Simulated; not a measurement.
Entries from a set of simulations; values are calculated unless marked as measured.

```cif
data_nbino4
_symmetry_space_group_name_H-M 'P2/c'
_symmetry_Int_Tables_number 13
_cell_length_a 4.8588
_cell_length_b 5.7976
_cell_length_c 5.1541
_cell_angle_alpha 90.000
_cell_angle_beta 91.023
_cell_angle_gamma 90.000
_cell_volume 145.17
loop_
_atom_site_label
_atom_site_type_symbol
_atom_site_symmetry_multiplicity
_atom_site_Wyckoff_symbol
_atom_site_fract_x
_atom_site_fract_y
_atom_site_fract_z
_atom_site_occupancy
Nb1 Nb 2 e 0.00000 0.82176 0.75000 1
In1 In 2 f 0.50000 0.31879 0.75000 1
O1 O 4 g 0.25964 0.38112 0.40147 1
O2 O 4 g 0.21479 0.89728 0.43848 1
_calc_subject 'NbInO4 (P2/c): relaxation for a chemical potential'
_calc_method 'plane-wave PAW DFT, r2SCAN; relaxation of a reference phase for chemical potentials; PAW set soft_1'
_calc_program 'unnamed code'
_calc_settings 'cutoff 500 eV, 6×5×5 k-mesh, smearing width 0.01 eV, PAW set soft 1'
_calc_cost '1 run, 47 s in all on 4 threads of Intel Xeon Platinum 8488C (Sapphire Rapids), shared host (the runs of this entry)'
_calc_formation_energy_from_nb_bcc_in_body_centred_tetragonal_and_o_o2_molecule '-2.505 eV/atom'
_calc_volume_per_atom_start_and_end '12.29 and 12.10 Å³'
_calc_cell_vectors_at_the_end_lengths '4.859, 5.798, 5.154 Å'
```

[Logs are printed without paths, hosts, clocks, repeated set-up lines and the standing remarks that a program may print on its own settings, such as how far it seeks lower states.]

[Hosts, paths, dates, database ids (printed as entryN), source tags and the programs' standing remarks are cut or masked in the printed files.]
